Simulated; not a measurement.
# ZrO2 (P2_1/c):Cu_Zr, thermodynamic levels from a 96-atom cell, part 2 of 2

Wanted: the transition levels of a substitutional impurity in ZrO2 (P2_1/c), from a cell of 96 host atoms with 1 Zr taken out and 1 Cu put in.

Place-levels on r2SCAN runs: charge-transition levels and formation energies with image-charge correction and potential alignment at the atomic sites; PAW set soft_1.

So far: Set-up; Charge states.

## Step 3: Placing the levels, r2SCAN

A charged cell interacts with its images and the background, and its potential has another zero than the host's. place-levels removes the first by a point-charge model, screened by the static dielectric constant since the ions have relaxed around the charge, and the second by comparing potentials at atoms far from the defect.

The host is a run of the defect-free crystal in the same cutoffs, grids and k-points, so that basis and sampling errors cancel in part in the differences. The host is run in a cell of 12 atoms on a matching mesh. Its band edges are searched through the zone by a band path, so the gap is smaller than, or equal to, that on the mesh. Chemical potentials are energies per atom of Zr (hcp) and Cu (fcc), run with the same functional and cutoff.

The input, levels.point.yaml:

```yaml
host:
  run: host.point.run
states: [qm2_M1.point.run, qm1.point.run, qm1_M2.point.run, q0_M1.point.run, q0_M3.point.run, qp1.point.run, qp1_M4.point.run, qp1_M2.point.run]
geometry_from:
  qm2_M1.point.run: qm2_M1.relax.run
  qm1.point.run: qm1.relax.run
  qm1_M2.point.run: qm1_M2.relax.run
  q0_M1.point.run: q0_M1.relax.run
  q0_M3.point.run: q0_M3.relax.run
  qp1.point.run: qp1.relax.run
  qp1_M4.point.run: qp1_M4.relax.run
  qp1_M2.point.run: qp1_M2.relax.run
  host.point.run: host.relax.run
chemical_potentials:
  Zr:
    energy: -4195.051571
    dataset: "<sha256 of the dataset>"
  Cu:
    energy: -6631.253193
    dataset: "<sha256 of the dataset>"
epsilon:
  - [5.41, 0.0, 0.17]
  - [0.0, 5.46, 0.0]
  - [0.17, 0.0, 5.06]
static_epsilon:
  - [24.57, 0.0, 1.56]
  - [0.0, 22.75, 0.0]
  - [1.56, 0.0, 17.9]
vertical:
  - { from: qm2_M1.point.run, to: qm2_M1.point_neutral.run }
  - { from: qm1.point.run, to: qm1.point_neutral.run }
  - { from: qm1_M2.point.run, to: qm1_M2.point_neutral.run }
  - { from: qp1.point.run, to: qp1.point_neutral.run }
  - { from: qp1_M4.point.run, to: qp1_M4.point_neutral.run }
  - { from: qp1_M2.point.run, to: qp1_M2.point_neutral.run }
```

Started as:

```
dft place-levels levels.point.yaml -- --threads 5 --pin off --max-ram 37683MiB
```

Numbers of over 12 decimals in the logs are rounded to 6 here.

The log of the run:

```text
[... repeated set-up lines and file paths are left out, and long positions are rounded to six places ...]
(+1/0) 0.002 eV above the valence edge, 4.156 eV under the conduction edge
(0/-1) 0.169 eV above the valence edge, 3.989 eV under the conduction edge
(-1/-2) 1.430 eV above the valence edge, 2.728 eV under the conduction edge
formation energy of charge +1: +12.219 eV with the Fermi level at the valence edge
formation energy of charge 0: +12.222 eV with the Fermi level at the valence edge
formation energy of charge -1: +12.391 eV with the Fermi level at the valence edge
formation energy of charge -2: +13.821 eV with the Fermi level at the valence edge
vertical -2 to 0: no energy, since no alignment is typed
  the change from vertical[0].from (qm2_M1.point.run) to vertical[0].to (qm2_M1.point_neutral.run): by its potential at epsilon [[5.41, 0, 0.17], [0, 5.46, 0], [0.17, 0, 5.06]] it stands at 0.720 0.548 0.578, with an rms radius of about 4.5 Å (2.8 2.5 2.5 Å [...]
vertical -1 to 0: no energy, since no alignment is typed
  the change from vertical[1].from (qm1.point.run) to vertical[1].to (qm1.point_neutral.run): by its spins about the atoms it stands at 0.620 0.550 0.588, with an rms radius of about 3.2 Å (1.9 2.0 1.7 Å across the planes of the cell's vectors); [...]
vertical -1 to 0: no energy, since no alignment is typed
  the change from vertical[2].from (qm1_M2.point.run) to vertical[2].to (qm1_M2.point_neutral.run): by its potential at epsilon [[5.41, 0, 0.17], [0, 5.46, 0], [0.17, 0, 5.06]] it stands at 0.852 0.566 0.667, with an rms radius of about 5.6 Å (3.2 3.4 3.2 Å [...]
vertical +1 to 0: no energy, since no alignment is typed
  the change from vertical[3].from (qp1.point.run) to vertical[3].to (qp1.point_neutral.run): by its spins about the atoms it stands at 0.611 0.535 0.573, with an rms radius of about 2.0 Å (0.9 1.3 1.2 Å across the planes of the cell's vectors); [...]
vertical +1 to 0: no energy, since no alignment is typed
  the change from vertical[4].from (qp1_M4.point.run) to vertical[4].to (qp1_M4.point_neutral.run): by its potential at epsilon [[5.41, 0, 0.17], [0, 5.46, 0], [0.17, 0, 5.06]] it stands at 0.681 0.652 0.738, with an rms radius of about 2.4 Å (1.6 1.2 1.3 Å [...]
vertical +1 to 0: no energy, since no alignment is typed
  the change from vertical[5].from (qp1_M2.point.run) to vertical[5].to (qp1_M2.point_neutral.run): by its potential at epsilon [[5.41, 0, 0.17], [0, 5.46, 0], [0.17, 0, 5.06]] it stands at 0.710 0.590 0.687, with an rms radius of about 3.0 Å (1.9 1.5 1.8 Å [...]
  edges by r2scan, gap 4.159 eV; the host is sampled to repeats of 27.12 Å
  the defect's cells are sampled to repeats of 27.12 Å, like sampling
  charge +1: -173258.2734 eV with its correction of -0.099 eV, at epsilon [[24.57, 0, 1.56], [0, 22.75, 0], [1.56, 0, 17.9]], aligned at sites: -0.1891 eV, mean over 48 atomic sites at or beyond 5.15 Å from the defect at [0.6381, 0.5211, 0.6049], with [...]
  charge 0: +0.000 eV for its dipole among its images, +0.060 omitted
  charge -1: -173238.0525 eV with its correction of +0.213 eV, at epsilon [[24.57, 0, 1.56], [0, 22.75, 0], [1.56, 0, 17.9]], aligned at sites: -0.1230 eV, mean over 48 atomic sites at or beyond 5.15 Å from the defect at [0.6381, 0.5211, 0.6049], with [...]
  charge -2: -173226.5977 eV with its correction of +0.572 eV, at epsilon [[24.57, 0, 1.56], [0, 22.75, 0], [1.56, 0, 17.9]], aligned at sites: -0.1050 eV, mean over 48 atomic sites at or beyond 5.15 Å from the defect at [0.6381, 0.5211, 0.6049], with [...]
  charge +1: states[6] (qp1_M4.point.run) stands 0.080 eV higher, with a moment of 4.00 μB against 2.00
  charge +1: states[5] (qp1.point.run) stands 0.140 eV higher, with a moment of 0.00 μB against 2.00
  charge 0: states[4] (q0_M3.point.run) stands 0.062 eV higher, with a moment of 3.00 μB against 1.00
  charge -1: states[1] (qm1.point.run) stands 0.477 eV higher, with a moment of 0.00 μB against 2.00
  of states[7] (qp1_M2.point.run): it parts from the run at its places by a charge that spreads by about 1.9 Å along one vector (1.8 Å or more is wide), by its potential at epsilon [[5.41, 0, 0.17], [0, 5.46, 0], [0.17, 0, 5.06]], taken for that of held ions [...]
  of states[3] (q0_M1.point.run): the far atoms show a dipole or second moment of the defect's charge, for which the correction takes or leaves out 0.06 eV: further moments aren't read, and the relaxed atoms' own pattern can pass for one, so compare a larger [...]
  of states[2] (qm1_M2.point.run): it parts from the run at its places by a charge that spreads by about 3.4 Å along one vector (1.8 Å or more is wide), by its potential at epsilon [[5.41, 0, 0.17], [0, 5.46, 0], [0.17, 0, 5.06]], taken for that of held ions [...]
  of states[0] (qm2_M1.point.run): it parts from the run at its places by a charge that spreads by about 2.8 Å along one vector (1.8 Å or more is wide), by its potential at epsilon [[5.41, 0, 0.17], [0, 5.46, 0], [0.17, 0, 5.06]], taken for that of held ions [...]
  of states[6] (qp1_M4.point.run): the far atoms show a dipole or second moment of the defect's charge, for which the correction takes or leaves out 0.078 eV: further moments aren't read, and the relaxed atoms' own pattern can pass for one, so compare a [...]
  of states[5] (qp1.point.run): the far atoms show a dipole or second moment of the defect's charge, for which the correction takes or leaves out 0.111 eV: further moments aren't read, and the relaxed atoms' own pattern can pass for one, so compare a larger [...]
  of states[4] (q0_M3.point.run): its displacements don't fall off away from the defect: farther atoms stand 0.015 Å off the host's places. [...]
  of states[1] (qm1.point.run): it parts from the run at its places by a charge that spreads by about 2 Å along one vector (1.8 Å or more is wide), by the spins about the atoms, where the cell does not tell a trapped carrier from a band state. [...]
  of vertical[0].from (qm2_M1.point.run): its displacements don't fall off away from the defect: farther atoms stand 0.017 Å off the host's places. [...]
  vertical[0].to (qm2_M1.point_neutral.run): levels filled in part (TS 0.007 eV): its energy is of no whole electron's
  of vertical[0].to (qm2_M1.point_neutral.run): its displacements don't fall off away from the defect: farther atoms stand 0.017 Å off the host's places. [...]
  of vertical[1].from (qm1.point.run): its displacements don't fall off away from the defect: farther atoms stand 0.024 Å off the host's places. [...]
  vertical[1].to (qm1.point_neutral.run): levels filled in part (TS 0.004 eV): its energy is of no whole electron's
  of vertical[1].to (qm1.point_neutral.run): its displacements don't fall off away from the defect: farther atoms stand 0.024 Å off the host's places. [...]
  of vertical[2].from (qm1_M2.point.run): its displacements don't fall off away from the defect: farther atoms stand 0.019 Å off the host's places. [...]
  vertical[2].to (qm1_M2.point_neutral.run): levels filled in part (TS 0.010 eV): its energy is of no whole electron's
  of vertical[2].to (qm1_M2.point_neutral.run): its displacements don't fall off away from the defect: farther atoms stand 0.019 Å off the host's places. [...]
  of vertical[3].from (qp1.point.run): its displacements don't fall off away from the defect: farther atoms stand 0.031 Å off the host's places. [...]
  of vertical[3].to (qp1.point_neutral.run): its displacements don't fall off away from the defect: farther atoms stand 0.031 Å off the host's places. [...]
  of vertical[4].from (qp1_M4.point.run): its displacements don't fall off away from the defect: farther atoms stand 0.019 Å off the host's places. [...]
  of vertical[4].to (qp1_M4.point_neutral.run): its displacements don't fall off away from the defect: farther atoms stand 0.019 Å off the host's places. [...]
  of vertical[5].from (qp1_M2.point.run): its displacements don't fall off away from the defect: farther atoms stand 0.019 Å off the host's places. [...]
  vertical[5].to (qp1_M2.point_neutral.run): levels filled in part (TS 0.003 eV): its energy is of no whole electron's
  of vertical[5].to (qp1_M2.point_neutral.run): its displacements don't fall off away from the defect: farther atoms stand 0.019 Å off the host's places. [...]
```

Run time: 0.89 s. Hardware: 5 threads of AMD EPYC 7R13 (Zen 3), shared host.

Under r2SCAN the gap is 4.16 eV, (+1/0) 0.00, (0/−1) 0.17, (−1/−2) 1.43 eV.

Levels between the charges placed, in eV above the valence top:

```csv
,gap (eV),(+1/0),(0/−1),(−1/−2)
r2SCAN,4.16,0.00,0.17,1.43
```

Corrections by state:

```csv
charge,moment (μB),image terms and alignment (eV),band filling (eV),ε used,"over the lowest of its charge, as the program ranks them, band filling apart (eV)"
+1,2.0,-0.099,-,"principal values (17.55, 22.75, 24.92)",0.000
0,1.0,0.000,-,-,0.000
−1,2.0,0.213,-,"principal values (17.55, 22.75, 24.92)",0.000
−2,1.0,0.572,-,"principal values (17.55, 22.75, 24.92)",0.000
+1,4.0,-0.016,-,"principal values (17.55, 22.75, 24.92)",0.080
+1,0.0,-0.095,-,"principal values (17.55, 22.75, 24.92)",0.140
0,3.0,0.000,-,-,0.062
−1,0.0,0.221,-,"principal values (17.55, 22.75, 24.92)",0.477
```

The charged structures listed were also run neutral, and place-levels reads from each pair, by the potential or the spins, how wide the charge is by which they differ; that can be the carrier of either run.

```csv
charge,rms radius (Å),spread where it is widest against the cell (Å),wide from (Å),reading
+1,3.0,1.86,1.76,wide
−1,5.6,3.36,1.81,wide
−2,4.5,2.78,1.76,wide
```

The neutral runs of these pairs need not share the spin of the lowest neutral state, and very wide values only mean spread over the cell.

From the program's caveats on the states, each cut to its opening words:

- charge +1 (2 μB): it parts from the run at its places by a charge that spreads by about 1.9 Å along one vector (1.8 Å or more is wide), by its potential at epsilon [[5.41, 0, [...]
- charge +1 (2 μB), −1 (2 μB), +1 (4 μB): its displacements don't fall off away from the defect: farther atoms stand 0.019 Å off the host's places
- charge +1 (2 μB), 0 (1 μB), −1 (2 μB), −2 (1 μB), +1 (4 μB), 0 (3 μB): flagged: stability check not made
- charge 0 (1 μB): the far atoms show a dipole or second moment of the defect's charge, for which the correction takes or leaves out 0.06 eV: further moments aren't read, and the [...]
- charge 0 (1 μB): its displacements don't fall off away from the defect: farther atoms stand 0.026 Å off the host's places
- charge −1 (2 μB): it parts from the run at its places by a charge that spreads by about 3.4 Å along one vector (1.8 Å or more is wide), by its potential at epsilon [[5.41, 0, [...]
- charge −2 (1 μB): it parts from the run at its places by a charge that spreads by about 2.8 Å along one vector (1.8 Å or more is wide), by its potential at epsilon [[5.41, 0, [...]
- charge −2 (1 μB): its displacements don't fall off away from the defect: farther atoms stand 0.017 Å off the host's places
- charge +1 (4 μB): the far atoms show a dipole or second moment of the defect's charge, for which the correction takes or leaves out 0.078 eV: further moments aren't read, and [...]
- charge +1: the far atoms show a dipole or second moment of the defect's charge, for which the correction takes or leaves out 0.111 eV: further moments aren't read, and [...]
- charge +1: its displacements don't fall off away from the defect: farther atoms stand 0.031 Å off the host's places
- charge 0 (3 μB): its displacements don't fall off away from the defect: farther atoms stand 0.015 Å off the host's places
- charge −1: it parts from the run at its places by a charge that spreads by about 2 Å along one vector (1.8 Å or more is wide), by the spins about the atoms, where the [...]
- charge −1: its displacements don't fall off away from the defect: farther atoms stand 0.024 Å off the host's places

Chemical potentials of the elements' reference phases, run alike. Formation energies (elemental references), with the Fermi level at the valence top and at the conduction bottom (gap 4.16 eV):

```csv
charge,at valence top (eV),at conduction bottom (eV),correction included (eV)
+1,12.22,16.38,-0.10
0,12.22,12.22,0.00
−1,12.39,8.23,0.21
−2,13.82,5.50,0.57
```

| Fermi level (eV) | lowest formation energy (eV) |
| --- | --- |
| 0.00 | 12.22 |
| 0.38 | 12.01 |
| 0.76 | 11.64 |
| 1.13 | 11.26 |
| 1.51 | 10.80 |
| 1.89 | 10.04 |
| 2.27 | 9.28 |
| 2.65 | 8.53 |
| 3.03 | 7.77 |
| 3.40 | 7.02 |
| 3.78 | 6.26 |
| 4.16 | 5.50 |

## Step 4: The same at the relaxations' own k-points

The relaxations' own energies give the levels at their sampling, for comparison.

The input, levels.relax_mesh.yaml:

```yaml
host:
  run: host.relax.run
states: [qm2_M1.relax.run, qm1.relax.run, qm1_M2.relax.run, q0_M1.relax.run, q0_M3.relax.run, qp1.relax.run, qp1_M4.relax.run, qp1_M2.relax.run]
chemical_potentials:
  Zr:
    energy: -4195.051571
    dataset: "<sha256 of the dataset>"
  Cu:
    energy: -6631.253193
    dataset: "<sha256 of the dataset>"
```

Started as:

```
dft place-levels levels.relax_mesh.yaml -- --threads 5 --pin off --max-ram 37683MiB
```

The log of the run:

```text
(+1/0) 0.003 eV above the valence edge, 4.156 eV under the conduction edge
(0/-1) 0.168 eV above the valence edge, 3.990 eV under the conduction edge
(-1/-2) 1.430 eV above the valence edge, 2.729 eV under the conduction edge
formation energy of charge +1: +12.221 eV with the Fermi level at the valence edge
formation energy of charge 0: +12.224 eV with the Fermi level at the valence edge
formation energy of charge -1: +12.393 eV with the Fermi level at the valence edge
formation energy of charge -2: +13.823 eV with the Fermi level at the valence edge
  edges by r2scan, gap 4.159 eV; the host is sampled to repeats of 14.68 Å
[... the lines on each state left out ...]
```

Wall time 0.27 s (5 threads).

Levels between neighbouring charges, in eV above the valence top:

```csv
,gap (eV),(+1/0),(0/−1),(−1/−2)
"one point at (¼, ¼, ¼)",4.16,0.00,0.17,1.43
a 2×2×2 shifted mesh,4.16,0.00,0.17,1.43
```

Going from one point at (¼, ¼, ¼) to a 2×2×2 shifted mesh moves the levels that carry no band-filling term by up to 0.00 eV and formation energies against the elements by up to 0.00 eV.

## Step 5: Levels against the band edges, PBEsol

PBEsol on the same structure is run to see how far the result rests on the functional, though not on the errors that semilocal functionals share; the sampling changes too, to one point at (¼, ¼, ¼), so differences hold both changes.

The input, qm2_M1.pbesol/input.yaml:

```yaml
crystal:
  checkpoint: "../qm2_M1.relax.run"
  host: checkpoint
total_charge: -2
basis:
  ecutwfc: 420
  xc_grid: 2
hamiltonian:
  xc: pbesol
  pseudopotentials: { kind: paw, paw: { folder: soft_1 }, xc_functional: pbe }
kpoints:
  mp_grid: { grid: [1, 1, 1], shift: [0.25, 0.25, 0.25] }
magnetization:
  spin_polarized: true
  initial_magnetization: 1
  spin_locking: { lock_magnetization: hard }
scf:
  occupations: { method: fermi_dirac, width: 0.01 }
  max_iter: 60
output:
  forces: true
  eigenvalues: true
  charged_corrections:
    epsilon: [[5.41, 0.0, 0.17], [0.0, 5.46, 0.0], [0.17, 0.0, 5.06]]
    static_epsilon: [[24.57, 0.0, 1.56], [0.0, 22.75, 0.0], [1.56, 0.0, 17.9]]
    defect_position: [0.638072, 0.521056, 0.60488]
  eigenstates: { localisation: true }
  populations: true
  efg: {}
checkpoint:
  write: "../qm2_M1.pbesol.run"
  compress: false
  write_wavefunctions: false
  write_every: 100000
```

The job ended after 15 s (1 × NVIDIA H100 80GB HBM3 with 5 threads; peak memory 1.7 GiB; 54 s of CPU time).

The input, levels.pbesol.yaml:

```yaml
host:
  run: host.pbesol.run
states: [qm2_M1.pbesol.run, qm1.pbesol.run, qm1_M2.pbesol.run, q0_M1.pbesol.run, q0_M3.pbesol.run, qp1.pbesol.run, qp1_M4.pbesol.run, qp1_M2.pbesol.run]
geometry_from:
  qm2_M1.pbesol.run: qm2_M1.relax.run
  qm1.pbesol.run: qm1.relax.run
  qm1_M2.pbesol.run: qm1_M2.relax.run
  q0_M1.pbesol.run: q0_M1.relax.run
  q0_M3.pbesol.run: q0_M3.relax.run
  qp1.pbesol.run: qp1.relax.run
  qp1_M4.pbesol.run: qp1_M4.relax.run
  qp1_M2.pbesol.run: qp1_M2.relax.run
  host.pbesol.run: host.relax.run
chemical_potentials:
  Zr:
    energy: -4128.657741
    dataset: "<sha256 of the dataset>"
  Cu:
    energy: -6588.779744
    dataset: "<sha256 of the dataset>"
```

Started as:

```
dft place-levels levels.pbesol.yaml -- --threads 5 --pin off --max-ram 37683MiB
```

The log of the run:

```text
(+1/0) 0.123 eV beneath the valence edge, in the valence band
(0/-1) 0.272 eV above the valence edge, 3.324 eV under the conduction edge
(-1/-2) 1.172 eV above the valence edge, 2.423 eV under the conduction edge
formation energy of charge +1: +11.918 eV with the Fermi level at the valence edge
formation energy of charge 0: +11.795 eV with the Fermi level at the valence edge
formation energy of charge -1: +12.067 eV with the Fermi level at the valence edge
formation energy of charge -2: +13.239 eV with the Fermi level at the valence edge
  edges by pbesol, gap 3.595 eV; the host is sampled to repeats of 14.68 Å
[... the lines on each state left out ...]
```

Run time: 0.48 s. Hardware: 5 threads.

Under PBEsol the gap is 3.60 eV, (+1/0) -0.12 (outside the gap), (0/−1) 0.27, (−1/−2) 1.17 eV.

## Step 6: Cost and result

Levels between neighbouring charges, in eV above each run's own valence top:

```csv
,gap (eV),(+1/0),(0/−1),(−1/−2),GPU time a state at this stage (restarts are quicker than cold starts)
"r2SCAN, 2×2×2 shifted mesh",4.16,0.00,0.17,1.43,29 s
"PBEsol on r2SCAN structures, (¼, ¼, ¼)",3.60,-0.12,0.27,1.17,12 s
```

## Step 7: Summary of results

```json
{
 "gap of the host": "4.16 eV (r2SCAN)",
 "level (plus 1/0)": "0.00 eV above the valence top",
 "level (0/minus 1)": "0.17 eV above the valence top",
 "level (minus 1/minus 2)": "1.43 eV above the valence top",
 "lowest of the charges placed, just above the valence top (0.02 eV)": "0",
 "lowest of the charges placed, just below the conduction bottom (0.02 eV)": "−2",
 "lowest formation energy at mid-gap of the charges run, elemental references": "9.66 eV"
}
```

Of the charges placed (−2, −1, 0 and +1), the lowest changes at 0.17 eV (0/−1) and 1.43 eV (−1/−2) above the valence top, in a gap of 4.16 eV. (0/−1) lies nearer to a band edge than the share of the finite-size correction in it (0.21 eV), and that correction holds for a localised charge alone. (+1/0) lies 0.00 eV from a band edge, less than the doubt on such levels. Charges below −2 were not placed, so these runs say nothing of levels that involve them. States placed: +1 at 2 μB, 4 μB and 0 μB; 0 at 1 μB and 3 μB; −1 at 2 μB and 0 μB; −2 at 1 μB. Other spin states or structures, where not listed, weren't placed. Cu is taken at its element; compounds, which aren't counted here, bound the chemical potentials and would shift these formation energies. Going from one point at (¼, ¼, ¼) to a 2×2×2 shifted mesh moves the levels that carry no band-filling term by up to 0.00 eV and formation energies against the elements by up to 0.00 eV. Limits: r2SCAN makes the gap too small and tends to spread out bound carriers; where a gas molecule sets a chemical potential or the host's formation energy, its binding is uncorrected.

[Logs are printed without paths, hosts, clocks, repeated set-up lines and the standing remarks that a program may print on its own settings, such as how far it seeks lower states.]

[Hosts, paths, dates, database ids (printed as entryN), source tags and the programs' standing remarks are cut or masked in the printed files.]

[Where a table of states has a column of steps, it counts the stored structures, which are thinned; the runs took as many ionic steps or more.]

[A defect's name tells the site on which it was built; relaxed atoms can leave that site.]

[For some hosts the program warned that the k-mesh of the response run may be too coarse for force constants and the static dielectric constant; such warnings are not shown here.]
